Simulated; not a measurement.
# BaCuP2O7: which magnetic order is lowest

A self-consistent run ends on one state, which hangs on the start. Several orders of BaCuP2O7 are therefore started and their energies compared.

Main program and level: unnamed code; PBEsol with U = 6 eV on Cu d; plane-wave spin-polarised DFT, collinear, default PAW files, self-consistent single point.

Most raw output is cut from this account.

### 1. Set-up

The cell holds 22 atoms: 2 Ba, 2 Cu, 4 P and 14 O. Cell: a = 5.231 Å, b = 7.353 Å, c = 7.578 Å, α = 103.0°, β = 90.8°, γ = 95.6°.

### 2. Order 1, typed as ferro ++

The density is converged from the given moments; the state reached depends on that start.

All moments start parallel, the simplest order.

The input, input.yaml:

```yaml
crystal:
  lattice:
    - [5.231, 0.0, 0.0]
    - [-0.7149725868, 7.3181570904, 0.0]
    - [-0.1097728327, -1.7235199734, 7.3785847442]
  atoms:
    - { symbol: Ba, position: [0.7977, 0.2241, 0.0736] }
    - { symbol: Ba, position: [0.2023, 0.7759, 0.9264] }
    - { symbol: Cu, position: [0.1848, 0.6418, 0.401], spin: 1.0 }
    - { symbol: Cu, position: [0.8152, 0.3582, 0.599], spin: 1.0 }
    - { symbol: P, position: [0.2883, 0.187, 0.4029] }
    - { symbol: P, position: [0.7117, 0.813, 0.5971] }
    - { symbol: P, position: [0.3046, 0.2673, 0.7849] }
    - { symbol: P, position: [0.6954, 0.7327, 0.2151] }
    - { symbol: O, position: [0.5606, 0.2823, 0.4009] }
    - { symbol: O, position: [0.4394, 0.7177, 0.5991] }
    - { symbol: O, position: [0.0877, 0.3276, 0.4117] }
    - { symbol: O, position: [0.9123, 0.6724, 0.5883] }
    - { symbol: O, position: [0.2258, 0.0198, 0.2527] }
    - { symbol: O, position: [0.7742, 0.9802, 0.7473] }
    - { symbol: O, position: [0.5633, 0.3847, 0.7901] }
    - { symbol: O, position: [0.4367, 0.6153, 0.2099] }
    - { symbol: O, position: [0.2903, 0.1567, 0.9286] }
    - { symbol: O, position: [0.7097, 0.8433, 0.0714] }
    - { symbol: O, position: [0.2692, 0.1206, 0.5921] }
    - { symbol: O, position: [0.7308, 0.8794, 0.4079] }
    - { symbol: O, position: [0.0814, 0.3892, 0.7956] }
    - { symbol: O, position: [0.9186, 0.6108, 0.2044] }
magnetization:
  spin_polarized: true
kpoints:
  mp_grid: { grid: [6, 4, 4] }
hamiltonian:
  xc: pbesol
  hubbard: { sites: [{ species: Cu, l: d, u_eff: 6.0 }] }
scf:
  occupations: { method: fermi_dirac, width: 0.02 }
checkpoint:
  write: ground.run
  compress: false
  write_wavefunctions: false
  write_every: 100000
```

Launch:

```bash
$ dft run input.yaml --threads 32 --pin off --max-ram 143360MiB --backend cuda --events-out ev --progress --plain --runs-dir out
```

The job ended after 5.7 s (1 × NVIDIA GB200 with 32 threads of Arm Neoverse V2, shared host; peak memory 1.6 GiB; 56 s of CPU time).

Site moment by atom:

| atom | site moment (μB) |
| --- | --- |
| Ba1 | 0.000 |
| Ba2 | 0.000 |
| Cu3 | 0.710 |
| Cu4 | 0.710 |
| P5 | 0.002 |
| P6 | 0.002 |
| P7 | 0.002 |
| P8 | 0.002 |
| O9 | 0.051 |
| O10 | 0.051 |
| O11 | 0.046 |
| O12 | 0.046 |
| O13 | 0.011 |
| O14 | 0.011 |
| O15 | 0.051 |
| O16 | 0.051 |
| O17 | 0.008 |
| O18 | 0.008 |
| O19 | -0.001 |
| O20 | -0.001 |
| O21 | 0.044 |
| O22 | 0.044 |

The run ends ferromagnetic, with moments up to 0.710 μB.

### 3. Order 2, typed as antiferro +−

Opposed moments come next; the k mesh has the same density, so that energies compare.

To compare like with like, the orbital state of the lowest run so far is carried over.

input.yaml: that of step 2 with these lines changed.

```diff
@@ -9,3 +9,3 @@
     - { symbol: Cu, position: [0.1848, 0.6418, 0.401], spin: 1.0 }
-    - { symbol: Cu, position: [0.8152, 0.3582, 0.599], spin: 1.0 }
+    - { symbol: Cu, position: [0.8152, 0.3582, 0.599], spin: -1.0 }
     - { symbol: P, position: [0.2883, 0.187, 0.4029] }
@@ -34,5 +34,38 @@
   xc: pbesol
-  hubbard: { sites: [{ species: Cu, l: d, u_eff: 6.0 }] }
+  hubbard:
+    occupation_matrices:
+      a2_more:
+        matrix:
+          - [0.9943, 0.0006, -0.0001, -0.0033, -0.0005]
+          - [0.0006, 0.9923, -0.0003, 0.0002, 0.0]
+          - [-0.0001, -0.0003, 0.9976, -0.0003, 0.0001]
+          - [-0.0033, 0.0002, -0.0003, 0.9932, -0.0007]
+          - [-0.0005, 0.0, 0.0001, -0.0007, 0.9979]
+      a2_less:
+        matrix:
+          - [0.9928, 0.0312, 0.0017, -0.0034, 0.0002]
+          - [0.0312, 0.3226, -0.0403, -0.0092, -0.0172]
+          - [0.0017, -0.0403, 0.9955, -0.0009, -0.0011]
+          - [-0.0034, -0.0092, -0.0009, 0.9927, -0.001]
+          - [0.0002, -0.0172, -0.0011, -0.001, 0.9974]
+      a3_more:
+        matrix:
+          - [0.9943, 0.0006, -0.0001, -0.0033, -0.0005]
+          - [0.0006, 0.9923, -0.0003, 0.0002, 0.0]
+          - [-0.0001, -0.0003, 0.9976, -0.0003, 0.0001]
+          - [-0.0033, 0.0002, -0.0003, 0.9932, -0.0007]
+          - [-0.0005, 0.0, 0.0001, -0.0007, 0.9979]
+      a3_less:
+        matrix:
+          - [0.9928, 0.0312, 0.0017, -0.0034, 0.0002]
+          - [0.0312, 0.3226, -0.0403, -0.0092, -0.0172]
+          - [0.0017, -0.0403, 0.9955, -0.0009, -0.0011]
+          - [-0.0034, -0.0092, -0.0009, 0.9927, -0.001]
+          - [0.0002, -0.0172, -0.0011, -0.001, 0.9974]
+    sites:
+      - { site: 2, l: d, u_eff: 6.0, starting_ns: [{ spin: up, occupation_matrix: a2_more }, { spin: down, occupation_matrix: a2_less }] }
+      - { site: 3, l: d, u_eff: 6.0, starting_ns: [{ spin: up, occupation_matrix: a3_less }, { spin: down, occupation_matrix: a3_more }] }
 scf:
   occupations: { method: fermi_dirac, width: 0.02 }
+  lower_state_search: "off"
 checkpoint:
```

Elapsed: 4.9 s, on 1 × NVIDIA GB200 with 32 threads; peak memory 1.6 GiB; 52 s of CPU time.

Site moment by atom:

| atom | site moment (μB) |
| --- | --- |
| Ba1 | 0.000 |
| Ba2 | 0.000 |
| Cu3 | 0.709 |
| Cu4 | -0.709 |
| P5 | -0.002 |
| P6 | 0.002 |
| P7 | -0.002 |
| P8 | 0.002 |
| O9 | -0.051 |
| O10 | 0.051 |
| O11 | -0.047 |
| O12 | 0.047 |
| O13 | -0.011 |
| O14 | 0.011 |
| O15 | -0.050 |
| O16 | 0.050 |
| O17 | -0.008 |
| O18 | 0.008 |
| O19 | 0.002 |
| O20 | -0.002 |
| O21 | -0.044 |
| O22 | 0.044 |

The run ends antiferromagnetic, with moments up to 0.709 μB.

### 4. Run 3 (ferro ++)

A self-consistent run from these starting moments shows which magnetic state they lead to.

The same order again, its shells started from the orbital state of the lowest run.

The input, input.yaml:

```yaml
crystal:
  lattice:
    - [5.231, 0.0, 0.0]
    - [-0.7149725868, 7.3181570904, 0.0]
    - [-0.1097728327, -1.7235199734, 7.3785847442]
  atoms:
    - { symbol: Ba, position: [0.7977, 0.2241, 0.0736] }
    - { symbol: Ba, position: [0.2023, 0.7759, 0.9264] }
    - { symbol: Cu, position: [0.1848, 0.6418, 0.401], spin: 1.0 }
    - { symbol: Cu, position: [0.8152, 0.3582, 0.599], spin: 1.0 }
    - { symbol: P, position: [0.2883, 0.187, 0.4029] }
    - { symbol: P, position: [0.7117, 0.813, 0.5971] }
    - { symbol: P, position: [0.3046, 0.2673, 0.7849] }
    - { symbol: P, position: [0.6954, 0.7327, 0.2151] }
    - { symbol: O, position: [0.5606, 0.2823, 0.4009] }
    - { symbol: O, position: [0.4394, 0.7177, 0.5991] }
    - { symbol: O, position: [0.0877, 0.3276, 0.4117] }
    - { symbol: O, position: [0.9123, 0.6724, 0.5883] }
    - { symbol: O, position: [0.2258, 0.0198, 0.2527] }
    - { symbol: O, position: [0.7742, 0.9802, 0.7473] }
    - { symbol: O, position: [0.5633, 0.3847, 0.7901] }
    - { symbol: O, position: [0.4367, 0.6153, 0.2099] }
    - { symbol: O, position: [0.2903, 0.1567, 0.9286] }
    - { symbol: O, position: [0.7097, 0.8433, 0.0714] }
    - { symbol: O, position: [0.2692, 0.1206, 0.5921] }
    - { symbol: O, position: [0.7308, 0.8794, 0.4079] }
    - { symbol: O, position: [0.0814, 0.3892, 0.7956] }
    - { symbol: O, position: [0.9186, 0.6108, 0.2044] }
magnetization:
  spin_polarized: true
kpoints:
  mp_grid: { grid: [6, 4, 4] }
hamiltonian:
  xc: pbesol
  hubbard:
    occupation_matrices:
      a2_more:
        matrix:
          - [0.9943, 0.0006, -0.0001, -0.0033, -0.0005]
          - [0.0006, 0.9922, -0.0003, 0.0002, 0.0]
          - [-0.0001, -0.0003, 0.9975, -0.0003, 0.0]
          - [-0.0033, 0.0002, -0.0003, 0.9932, -0.0007]
          - [-0.0005, 0.0, 0.0, -0.0007, 0.9979]
      a2_less:
        matrix:
          - [0.9929, 0.0311, 0.0017, -0.0033, 0.0002]
          - [0.0311, 0.3226, -0.0404, -0.0095, -0.0173]
          - [0.0017, -0.0404, 0.9955, -0.0009, -0.0011]
          - [-0.0033, -0.0095, -0.0009, 0.9928, -0.001]
          - [0.0002, -0.0173, -0.0011, -0.001, 0.9974]
      a3_more:
        matrix:
          - [0.9943, 0.0006, -0.0001, -0.0033, -0.0005]
          - [0.0006, 0.9922, -0.0003, 0.0002, 0.0]
          - [-0.0001, -0.0003, 0.9975, -0.0003, 0.0]
          - [-0.0033, 0.0002, -0.0003, 0.9932, -0.0007]
          - [-0.0005, 0.0, 0.0, -0.0007, 0.9979]
      a3_less:
        matrix:
          - [0.9929, 0.0311, 0.0017, -0.0033, 0.0002]
          - [0.0311, 0.3226, -0.0404, -0.0095, -0.0173]
          - [0.0017, -0.0404, 0.9955, -0.0009, -0.0011]
          - [-0.0033, -0.0095, -0.0009, 0.9928, -0.001]
          - [0.0002, -0.0173, -0.0011, -0.001, 0.9974]
    sites:
      - { site: 2, l: d, u_eff: 6.0, starting_ns: [{ spin: up, occupation_matrix: a2_more }, { spin: down, occupation_matrix: a2_less }] }
      - { site: 3, l: d, u_eff: 6.0, starting_ns: [{ spin: up, occupation_matrix: a3_more }, { spin: down, occupation_matrix: a3_less }] }
scf:
  occupations: { method: fermi_dirac, width: 0.02 }
  lower_state_search: "off"
checkpoint:
  write: ground.run
  compress: false
  write_wavefunctions: false
  write_every: 100000
```

Wall time 4.2 s (1 × NVIDIA GB200 with 32 threads); peak memory 1.6 GiB.

Site moment by atom:

(Unchanged from step 2.)

The run ends ferromagnetic, with moments up to 0.710 μB.

It ends on the same state as the earlier run of this order.

### 5. Energies of the orders

Lowest of the starts tried; no proof of the ground state. Ranking, by row:

| typed order | final state | order kept | energy over the lowest (meV an atom) | energy (meV a magnetic atom) | largest moment (μB) | net moment (μB a cell) | atoms |
| --- | --- | --- | --- | --- | --- | --- | --- |
| antiferro +- | antiferromagnetic | yes | 0 | 0 | 0.709 | 0 | 22 |
| ferro ++ | ferromagnetic | yes | 0.003 | 0.03 | 0.71 | 2 | 22 |

### 6. What came out

- lowest state found: antiferromagnetic (typed antiferro +−)
- largest site moment in that state: 0.709 μB
- net moment a cell in that state: 0 μB
- next state: ferromagnetic, 0.0301 meV a magnetic atom higher

What this shows: Of the runs that finished, the antiferromagnetic state from the start «antiferro +−» lies lowest, with moments up to 0.709 μB, 0.030 meV a magnetic atom below the next, a ferromagnetic state. The two lowest states lie so close that the mesh, the functional or spin–orbit coupling could swap them. The moments on Cu change by no more than 1 % between the orders, so they keep their size.

**Limits.** Only 2 distinct end states were reached, which is no proof of the ground state: further patterns and wavevectors are not in the ranking. The cell is a database entry; whether it is the phase that this substance takes at low temperature was not checked, so the results belong to this structure alone. The program's own search for lower states was off in the run that this rests on.

[Logs and program files are shortened in this print: banners, set-up blocks, solver, clock and traceback lines can be left out without a mark of their own.]

[Logs are printed without paths, hosts, clocks, repeated set-up lines and the standing remarks that a program may print on its own settings, such as how far it seeks lower states.]

[Hosts, paths, dates, database ids (printed as entryN), source tags and the programs' standing remarks are cut or masked in the printed files.]

[Where a cell is said to come from a database of computed structures, the database is the Materials Project.]
